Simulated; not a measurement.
# Preparing Ca3Al2N4 (C2/c) as a host crystal, part 3 of 4

Before any defect goes in: Ca3Al2N4 (C2/c) at rest, and how it screens a charge.

Plane-wave PAW DFT, PBEsol; relaxation of the host's cell and atoms; PAW set soft_1 (the session's first sound run).

So far. Step 3 (Dielectric tensors of the host): The principal values of the electronic dielectric tensor are 5.47, 5.64 and 5.68. The principal values of the static dielectric tensor are 16.13, 16.35 and 22.68.

### Step 6. Defect free supercell relaxed from its symmetric sites

This cell, the one that will hold the defects, is built from the relaxed host. Its coarser k-points can move the atoms a little, so it is relaxed from the symmetric sites, as the reference for the test of stability.

This step: plane-wave PAW DFT, PBEsol; relaxation of the defect-free supercell from its symmetric sites; PAW set soft_1.

File pristine.symmetric/input.yaml:

```yaml
crystal:
  lattice:
    - [-0.195773249, 8.2069059222, 5.4727533108]
    - [10.3059461929, 0.0, 5.4862911762]
    - [10.5017194419, 8.2069059222, 0.0135378654]
  atoms:
    - { symbol: Ca, position: [0.216040106, 0.2379502987, 0.1465316963] }
    - { symbol: Ca, position: [0.216040106, 0.2379502987, 0.6465316963] }
    - { symbol: Ca, position: [0.716040106, 0.7379502987, 0.1465316963] }
    - { symbol: Ca, position: [0.716040106, 0.7379502987, 0.6465316963] }
    - { symbol: Ca, position: [0.283959894, 0.2620497013, 0.3534683037] }
    - { symbol: Ca, position: [0.283959894, 0.2620497013, 0.8534683037] }
    - { symbol: Ca, position: [0.783959894, 0.7620497013, 0.3534683037] }
    - { symbol: Ca, position: [0.783959894, 0.7620497013, 0.8534683037] }
    - { symbol: Ca, position: [0.32426294, 0.92573706, 0.07426294] }
    - { symbol: Ca, position: [0.32426294, 0.92573706, 0.57426294] }
    - { symbol: Ca, position: [0.82426294, 0.42573706, 0.07426294] }
    - { symbol: Ca, position: [0.82426294, 0.42573706, 0.57426294] }
    - { symbol: Ca, position: [0.17573706, 0.57426294, 0.42573706] }
    - { symbol: Ca, position: [0.17573706, 0.57426294, 0.92573706] }
    - { symbol: Ca, position: [0.67573706, 0.07426294, 0.42573706] }
    - { symbol: Ca, position: [0.67573706, 0.07426294, 0.92573706] }
    - { symbol: Ca, position: [0.1034683037, 0.850522101, 0.033959894] }
    - { symbol: Ca, position: [0.1034683037, 0.850522101, 0.533959894] }
    - { symbol: Ca, position: [0.6034683037, 0.350522101, 0.033959894] }
    - { symbol: Ca, position: [0.6034683037, 0.350522101, 0.533959894] }
    - { symbol: Ca, position: [0.3965316963, 0.649477899, 0.466040106] }
    - { symbol: Ca, position: [0.3965316963, 0.649477899, 0.966040106] }
    - { symbol: Ca, position: [0.8965316963, 0.149477899, 0.466040106] }
    - { symbol: Ca, position: [0.8965316963, 0.149477899, 0.966040106] }
    - { symbol: Al, position: [0.4563274755, 0.6330662344, 0.1626499845] }
    - { symbol: Al, position: [0.4563274755, 0.6330662344, 0.6626499845] }
    - { symbol: Al, position: [0.9563274755, 0.1330662344, 0.1626499845] }
    - { symbol: Al, position: [0.9563274755, 0.1330662344, 0.6626499845] }
    - { symbol: Al, position: [0.0436725245, 0.8669337656, 0.3373500155] }
    - { symbol: Al, position: [0.0436725245, 0.8669337656, 0.8373500155] }
    - { symbol: Al, position: [0.5436725245, 0.3669337656, 0.3373500155] }
    - { symbol: Al, position: [0.5436725245, 0.3669337656, 0.8373500155] }
    - { symbol: Al, position: [0.4126499845, 0.9979563056, 0.2063274755] }
    - { symbol: Al, position: [0.4126499845, 0.9979563056, 0.7063274755] }
    - { symbol: Al, position: [0.9126499845, 0.4979563056, 0.2063274755] }
    - { symbol: Al, position: [0.9126499845, 0.4979563056, 0.7063274755] }
    - { symbol: Al, position: [0.0873500155, 0.5020436944, 0.2936725245] }
    - { symbol: Al, position: [0.0873500155, 0.5020436944, 0.7936725245] }
    - { symbol: Al, position: [0.5873500155, 0.0020436944, 0.2936725245] }
    - { symbol: Al, position: [0.5873500155, 0.0020436944, 0.7936725245] }
    - { symbol: "N", position: [0.460876929, 0.5196288902, 0.3592194497] }
    - { symbol: "N", position: [0.460876929, 0.5196288902, 0.8592194497] }
    - { symbol: "N", position: [0.960876929, 0.0196288902, 0.3592194497] }
    - { symbol: "N", position: [0.960876929, 0.0196288902, 0.8592194497] }
    - { symbol: "N", position: [0.2542162754, 0.6672758519, 0.170682126] }
    - { symbol: "N", position: [0.2542162754, 0.6672758519, 0.670682126] }
    - { symbol: "N", position: [0.7542162754, 0.1672758519, 0.170682126] }
    - { symbol: "N", position: [0.7542162754, 0.1672758519, 0.670682126] }
    - { symbol: "N", position: [0.1092194497, 0.4102747311, 0.210876929] }
    - { symbol: "N", position: [0.1092194497, 0.4102747311, 0.710876929] }
    - { symbol: "N", position: [0.6092194497, 0.9102747311, 0.210876929] }
    - { symbol: "N", position: [0.6092194497, 0.9102747311, 0.710876929] }
    - { symbol: "N", position: [0.079317874, 0.3421742533, 0.4957837246] }
    - { symbol: "N", position: [0.079317874, 0.3421742533, 0.9957837246] }
    - { symbol: "N", position: [0.579317874, 0.8421742533, 0.4957837246] }
    - { symbol: "N", position: [0.579317874, 0.8421742533, 0.9957837246] }
    - { symbol: "N", position: [0.3907805503, 0.0897252689, 0.289123071] }
    - { symbol: "N", position: [0.3907805503, 0.0897252689, 0.789123071] }
    - { symbol: "N", position: [0.8907805503, 0.5897252689, 0.289123071] }
    - { symbol: "N", position: [0.8907805503, 0.5897252689, 0.789123071] }
    - { symbol: "N", position: [0.420682126, 0.1578257467, 0.0042162754] }
    - { symbol: "N", position: [0.420682126, 0.1578257467, 0.5042162754] }
    - { symbol: "N", position: [0.920682126, 0.6578257467, 0.0042162754] }
    - { symbol: "N", position: [0.920682126, 0.6578257467, 0.5042162754] }
    - { symbol: "N", position: [0.039123071, 0.9803711098, 0.1407805503] }
    - { symbol: "N", position: [0.039123071, 0.9803711098, 0.6407805503] }
    - { symbol: "N", position: [0.539123071, 0.4803711098, 0.1407805503] }
    - { symbol: "N", position: [0.539123071, 0.4803711098, 0.6407805503] }
    - { symbol: "N", position: [0.2457837246, 0.8327241481, 0.329317874] }
    - { symbol: "N", position: [0.2457837246, 0.8327241481, 0.829317874] }
    - { symbol: "N", position: [0.7457837246, 0.3327241481, 0.329317874] }
    - { symbol: "N", position: [0.7457837246, 0.3327241481, 0.829317874] }
basis:
  ecutwfc: 420
  xc_grid: 2
hamiltonian:
  xc: pbesol
  pseudopotentials: { kind: paw, paw: { folder: soft_1 }, xc_functional: pbe }
kpoints:
  mp_grid: { grid: [1, 1, 1], shift: [0.25, 0.25, 0.25] }
scf:
  occupations: { method: fermi_dirac, width: 0.01 }
  max_iter: 80
output:
  forces: true
relax:
  f_tol: 0.01
  max_steps: 60
  escape_saddle: false
checkpoint:
  write: "../pristine.symmetric.run"
  compress: false
  write_wavefunctions: false
  write_every: 100000
```

On the command line:

```sh
> dft run input.yaml --threads 4 --pin off --max-ram 7536MiB --backend cpu --events-out ev --progress --plain --runs-dir out
```

Numbers of over 12 decimals in the logs are rounded to 6 here.

The program printed:

```text
[...]
Crystal: 72 atoms, lattice volume = 943.400 Å³
Basis set: ecut = 420 eV, 18479 PW (Γ), exchange–correlation on 144×160×180 points (8 copies of the dense FFT grid, shifted against one another)
Bands: 296, of which v1, the nominal top of the filled ones, is band 224 counted from 1 (223 counted from 0)
Symmetry: 8 space group operations
k-points: 1
[...]
SCF iter   1: F=—  HF=-63658.878872 eV  |F-HF|=—  |Δ(HF+E_count)|=         —  Δρ=5.82e-2  dr2=5.06e1  ethr=3.10e-3  ⟨swp⟩=6.0  Hψ=1181  notcnv=0  defer=49
[...]
SCF iter   9: F=-63641.101223 eV  HF=-63641.101223 eV  |F-HF|=2.79e-8  |Δ(HF+E_count)|=   4.03e-6  Δρ=5.52e-6  dr2=2.82e-7  ethr=5.58e-10  ⟨swp⟩=3.0  Hψ=748  notcnv=0
SCF 1 converged in 9 iterations: F = -63641.101223 eV  dr2 = 2.82e-7
[...]
relax step   1: F+E_penalty+E_count = -63641.10122313 eV  Δ(F+E_penalty+E_count) = +0.000e0 eV  max|allowed force component| = 3.129e-2 eV/Å  Δτ_max = 0.0000 Å  (9 SCF iters, dr2 threshold 2.50e-6 eV, accepted)
[...]
relax step   2: F+E_penalty+E_count = -63641.10174123 eV  Δ(F+E_penalty+E_count) = -5.181e-4 eV  max|allowed force component| = 1.410e-2 eV/Å  Δτ_max = 0.0029 Å  (6 SCF iters, accepted)
SCF iter   1: F=—  HF=-63641.102116 eV  |F-HF|=—  |Δ(HF+E_count)|=         —  Δρ=8.19e-5  dr2=9.98e-5  ethr=2.31e-7  ⟨swp⟩=4.0  Hψ=509  notcnv=0  defer=65
[...]
SCF iter   5: F=-63641.101960 eV  HF=-63641.101960 eV  |F-HF|=8.59e-10  |Δ(HF+E_count)|=   3.13e-8  Δρ=1.07e-6  dr2=9.84e-9  ethr=2.23e-11  ⟨swp⟩=3.0  Hψ=748  notcnv=0
SCF 3 converged in 5 iterations: F = -63641.101960 eV  dr2 = 9.84e-9
relax step   3: F+E_penalty+E_count = -63641.10196032 eV  Δ(F+E_penalty+E_count) = -2.191e-4 eV  max|allowed force component| = 7.951e-3 eV/Å  Δτ_max = 0.0012 Å  (5 SCF iters, accepted)
SCF converged after 5 iterations
Free energy (F): -63641.101960 eV
[...]
Internal energy: -63641.101960 eV  (E = F + TS)
E sigma→0 (E₀):  -63641.101960 eV
Fermi energy:    9.726993 eV
[...]
--- Forces (eV/Å), atoms counted from 1 ---
  atom   1  Ca    -0.00069033     0.00140616     0.00119739
  atom   2  Ca    -0.00069033     0.00140616     0.00119739
  atom   3  Ca    -0.00069033     0.00140616     0.00119739
  atom   4  Ca    -0.00069033     0.00140616     0.00119739
  atom   5  Ca     0.00069033    -0.00140616    -0.00119739
  atom   6  Ca     0.00069033    -0.00140616    -0.00119739
  atom   7  Ca     0.00069033    -0.00140616    -0.00119739
  atom   8  Ca     0.00069033    -0.00140616    -0.00119739
  atom   9  Ca     0.00309164    -0.00034208    -0.00065526
  atom  10  Ca     0.00309164    -0.00034208    -0.00065526
  atom  11  Ca     0.00309164    -0.00034208    -0.00065526
  atom  12  Ca     0.00309164    -0.00034208    -0.00065526
  atom  13  Ca    -0.00309164     0.00034208     0.00065526
  atom  14  Ca    -0.00309164     0.00034208     0.00065526
  atom  15  Ca    -0.00309164     0.00034208     0.00065526
  atom  16  Ca    -0.00309164     0.00034208     0.00065526
  atom  17  Ca    -0.00389956    -0.00161269     0.00247065
  atom  18  Ca    -0.00389956    -0.00161269     0.00247065
  atom  19  Ca    -0.00389956    -0.00161269     0.00247065
  atom  20  Ca    -0.00389956    -0.00161269     0.00247065
  atom  21  Ca     0.00389956     0.00161269    -0.00247065
  atom  22  Ca     0.00389956     0.00161269    -0.00247065
  atom  23  Ca     0.00389956     0.00161269    -0.00247065
  atom  24  Ca     0.00389956     0.00161269    -0.00247065
  atom  25  Al    -0.00211596    -0.00327480    -0.00564409
  atom  26  Al    -0.00211596    -0.00327480    -0.00564409
  atom  27  Al    -0.00211596    -0.00327480    -0.00564409
  atom  28  Al    -0.00211596    -0.00327480    -0.00564409
  atom  29  Al     0.00211596     0.00327480     0.00564409
  atom  30  Al     0.00211596     0.00327480     0.00564409
  atom  31  Al     0.00211596     0.00327480     0.00564409
  atom  32  Al     0.00211596     0.00327480     0.00564409
  atom  33  Al     0.00136562    -0.00795119     0.00215711
  atom  34  Al     0.00136562    -0.00795119     0.00215711
  atom  35  Al     0.00136562    -0.00795119     0.00215711
  atom  36  Al     0.00136562    -0.00795119     0.00215711
  atom  37  Al    -0.00136562     0.00795119    -0.00215711
  atom  38  Al    -0.00136562     0.00795119    -0.00215711
  atom  39  Al    -0.00136562     0.00795119    -0.00215711
  atom  40  Al    -0.00136562     0.00795119    -0.00215711
[...]
atom  61  N      0.00141034     0.00762974    -0.00314995
  atom  62  N      0.00141034     0.00762974    -0.00314995
  atom  63  N      0.00141034     0.00762974    -0.00314995
  atom  64  N      0.00141034     0.00762974    -0.00314995
  atom  65  N      0.00149124     0.00286421     0.00158912
  atom  66  N      0.00149124     0.00286421     0.00158912
  atom  67  N      0.00149124     0.00286421     0.00158912
  atom  68  N      0.00149124     0.00286421     0.00158912
  atom  69  N      0.00125034    -0.00387308     0.00000589
  atom  70  N      0.00125034    -0.00387308     0.00000589
  atom  71  N      0.00125034    -0.00387308     0.00000589
  atom  72  N      0.00125034    -0.00387308     0.00000589
  max |Σ_I F_I| component: 1.65e-17 eV/Å
--- Relaxed structure (3 steps of the walk, 3 accepted, 0 SCFs on fresh bases) ---
  F+E_penalty+E_count = -63641.10196032 eV   max|allowed force component| = 7.951e-3 eV/Å
  atoms:
    - { symbol: Ca, position: [0.216170, 0.237960, 0.146415] }
    - { symbol: Ca, position: [0.216170, 0.237960, 0.646415] }
    - { symbol: Ca, position: [0.716170, 0.737960, 0.146415] }
    - { symbol: Ca, position: [0.716170, 0.737960, 0.646415] }
    - { symbol: Ca, position: [0.283830, 0.262040, 0.353585] }
    - { symbol: Ca, position: [0.283830, 0.262040, 0.853585] }
    - { symbol: Ca, position: [0.783830, 0.762040, 0.353585] }
    - { symbol: Ca, position: [0.783830, 0.762040, 0.853585] }
    - { symbol: Ca, position: [0.324277, 0.925799, 0.074248] }
    - { symbol: Ca, position: [0.324277, 0.925799, 0.574248] }
    - { symbol: Ca, position: [0.824277, 0.425799, 0.074248] }
    - { symbol: Ca, position: [0.824277, 0.425799, 0.574248] }
    - { symbol: Ca, position: [0.175723, 0.574201, 0.425752] }
    - { symbol: Ca, position: [0.175723, 0.574201, 0.925752] }
    - { symbol: Ca, position: [0.675723, 0.074201, 0.425752] }
    - { symbol: Ca, position: [0.675723, 0.074201, 0.925752] }
    - { symbol: Ca, position: [0.103570, 0.850546, 0.034096] }
    - { symbol: Ca, position: [0.103570, 0.850546, 0.534096] }
    - { symbol: Ca, position: [0.603570, 0.350546, 0.034096] }
    - { symbol: Ca, position: [0.603570, 0.350546, 0.534096] }
    - { symbol: Ca, position: [0.396430, 0.649454, 0.465904] }
    - { symbol: Ca, position: [0.396430, 0.649454, 0.965904] }
    - { symbol: Ca, position: [0.896430, 0.149454, 0.465904] }
    - { symbol: Ca, position: [0.896430, 0.149454, 0.965904] }
    - { symbol: Al, position: [0.456393, 0.633089, 0.162642] }
    - { symbol: Al, position: [0.456393, 0.633089, 0.662642] }
    - { symbol: Al, position: [0.956393, 0.133089, 0.162642] }
    - { symbol: Al, position: [0.956393, 0.133089, 0.662642] }
    - { symbol: Al, position: [0.043607, 0.866911, 0.337358] }
    - { symbol: Al, position: [0.043607, 0.866911, 0.837358] }
    - { symbol: Al, position: [0.543607, 0.366911, 0.337358] }
    - { symbol: Al, position: [0.543607, 0.366911, 0.837358] }
    - { symbol: Al, position: [0.412657, 0.998016, 0.206217] }
    - { symbol: Al, position: [0.412657, 0.998016, 0.706217] }
    - { symbol: Al, position: [0.912657, 0.498016, 0.206217] }
    - { symbol: Al, position: [0.912657, 0.498016, 0.706217] }
    - { symbol: Al, position: [0.087343, 0.501984, 0.293783] }
    - { symbol: Al, position: [0.087343, 0.501984, 0.793783] }
    - { symbol: Al, position: [0.587343, 0.001984, 0.293783] }
    - { symbol: Al, position: [0.587343, 0.001984, 0.793783] }
    - { symbol: N, position: [0.460827, 0.519532, 0.359237] }
    - { symbol: N, position: [0.460827, 0.519532, 0.859237] }
    - { symbol: N, position: [0.960827, 0.019532, 0.359237] }
    - { symbol: N, position: [0.960827, 0.019532, 0.859237] }
    - { symbol: N, position: [0.254348, 0.667111, 0.170722] }
    - { symbol: N, position: [0.254348, 0.667111, 0.670722] }
    - { symbol: N, position: [0.754348, 0.167111, 0.170722] }
    - { symbol: N, position: [0.754348, 0.167111, 0.670722] }
    - { symbol: N, position: [0.109322, 0.410423, 0.210782] }
    - { symbol: N, position: [0.109322, 0.410423, 0.710782] }
    - { symbol: N, position: [0.609322, 0.910423, 0.210782] }
    - { symbol: N, position: [0.609322, 0.910423, 0.710782] }
    - { symbol: N, position: [0.079325, 0.342198, 0.495786] }
    - { symbol: N, position: [0.079325, 0.342198, 0.995786] }
    - { symbol: N, position: [0.579325, 0.842198, 0.495786] }
    - { symbol: N, position: [0.579325, 0.842198, 0.995786] }
    - { symbol: N, position: [0.390678, 0.089577, 0.289218] }
    - { symbol: N, position: [0.390678, 0.089577, 0.789218] }
    - { symbol: N, position: [0.890678, 0.589577, 0.289218] }
    - { symbol: N, position: [0.890678, 0.589577, 0.789218] }
    - { symbol: N, position: [0.420675, 0.157802, 0.004214] }
    - { symbol: N, position: [0.420675, 0.157802, 0.504214] }
    - { symbol: N, position: [0.920675, 0.657802, 0.004214] }
    - { symbol: N, position: [0.920675, 0.657802, 0.504214] }
    - { symbol: N, position: [0.039173, 0.980468, 0.140763] }
    - { symbol: N, position: [0.039173, 0.980468, 0.640763] }
    - { symbol: N, position: [0.539173, 0.480468, 0.140763] }
    - { symbol: N, position: [0.539173, 0.480468, 0.640763] }
    - { symbol: N, position: [0.245652, 0.832889, 0.329278] }
    - { symbol: N, position: [0.245652, 0.832889, 0.829278] }
    - { symbol: N, position: [0.745652, 0.332889, 0.329278] }
    - { symbol: N, position: [0.745652, 0.332889, 0.829278] }
```

Elapsed: 15 s, on 4 threads of Arm Neoverse V2, shared host; peak memory 1.8 GiB; 57 s of CPU time.

Hardly anything moved in the relaxation; the energy changed by under 0.2 meV an atom.

(Part 3 of 4 ends here.)

[Logs are printed without paths, hosts, clocks, repeated set-up lines and the standing remarks that a program may print on its own settings, such as how far it seeks lower states.]

[Hosts, paths, dates, database ids (printed as entryN), source tags and the programs' standing remarks are cut or masked in the printed files.]

[Runs of the host that timed out are not shown.]

[For some hosts the program warned that the k-mesh of the response run may be too coarse for force constants and the static dielectric constant; such warnings are not always shown.]
